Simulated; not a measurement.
# CaO (Lime): lattice thermal conductivity against temperature, fitted and tested on a withheld row

System: CaO (Lime), 1 Ca and 1 O in the cell, space group Fm-3m. Cell as run: a = 3.329, b = 3.329, c = 3.329 Å, angles 60.0, 60.0, 60.0°, 2 atoms. From the study “CaO (Lime, Fm-3m): lattice thermal conductivity”.

Method: DFT LDA, scalar-relativistic, plane waves, PAW. Settings shared by all rows: cutoff 420 eV, 8×8×8 k-mesh, fixed occupations, third order supercell 4×4×4, pair cutoff 4.858 Å, distances inside cutoff 4, atoms in the supercell 128, q-mesh of the transport sums 23×23×23, isotopes natural, dipole term asked on, 4×4×4 supercell. The program's warnings: rigid motions undeclared and third order batch solves more supercells. A measured thermal conductivity near room temperature is 27 W/m/K (arXiv:1611.05714); the calculated 31.2 W/m/K differs by +15 %. The relaxed cell is 6 % smaller in volume than the database cell, which stiffens most phonons and usually raises κ; no run here tested that. Four-phonon, defect and boundary scattering, which are left out, would lower the calculated value; thermal expansion is left out too. The conductivities include the coherence part between close branches; the shares for grains, isotopes, branches and paths are of the relaxation-time populations alone.

The table, with one value held back:

| temperature (K) | lattice thermal conductivity (W/m/K) |
| --- | --- |
| 100 | 124.0 |
| 150 | 67.3 |
| 200 | 47.8 |
| 300 | 31.2 |
| 400 | 23.4 |
| 500 | ? |
| 600 | 15.7 |
| 800 | 11.9 |

Q: Choose a law, fit it, and give the withheld lattice thermal conductivity (temperature = 500 K).

**Law.** When phonons scatter mainly on other phonons, their number grows with T and κ falls roughly as 1/T at high temperature, a straight line of ln κ against ln T. Only rows from 300 K up are used. In symbols, ln κ = c0 + c1 ln T, with lattice thermal conductivity in W/m/K.

**Fit.** Least squares on 4 rows: the means are 6.1942 for ln T and 2.95582 for ln κ; the sums about the means are Sxx = 0.563159 and Sxy = -0.553574. So c1 = Sxy/Sxx = -0.98298 and c0 = 2.95582 − c1 × 6.1942 = 9.0446.

| temperature (K) | ln T | ln κ | computed | fit | computed − fit |
| --- | --- | --- | --- | --- | --- |
| 300 | 5.7038 | 3.4404 | 31.2 | 31.12 | 0.08 |
| 400 | 5.9915 | 3.1527 | 23.4 | 23.45 | -0.05 |
| 600 | 6.3969 | 2.7537 | 15.7 | 15.75 | -0.05 |
| 800 | 6.6846 | 2.4765 | 11.9 | 11.87 | 0.03 |

The exponent is c1 = -0.983, against −1 for the simple law.

**Prediction.** At temperature = 500 K, ln T = 6.2146, the fit gives ln κ = 2.9358, so the law predicts 18.84 W/m/K. The computed value is 18.8 W/m/K, within one unit of its last digit of the prediction. The row lies between fitted rows, so this is an interpolation.

Run time: 2.5 min on 1 × NVIDIA GB200 with 18 threads of Arm Neoverse V2, shared host (finite-displacement phonons and thermal conductivity, LDA, CaO, 2 atoms in the unit cell, k-mesh 8×8×8, cutoff 420 eV, supercell 4×4×4, third-order supercell 4×4×4, dense mesh 23×23×23).

[Hosts, paths, dates, database ids (printed as entryN), source tags and the programs' standing remarks are cut or masked in the printed files.]

[A step with changed settings may run another functional than the one named; its input shows which.]
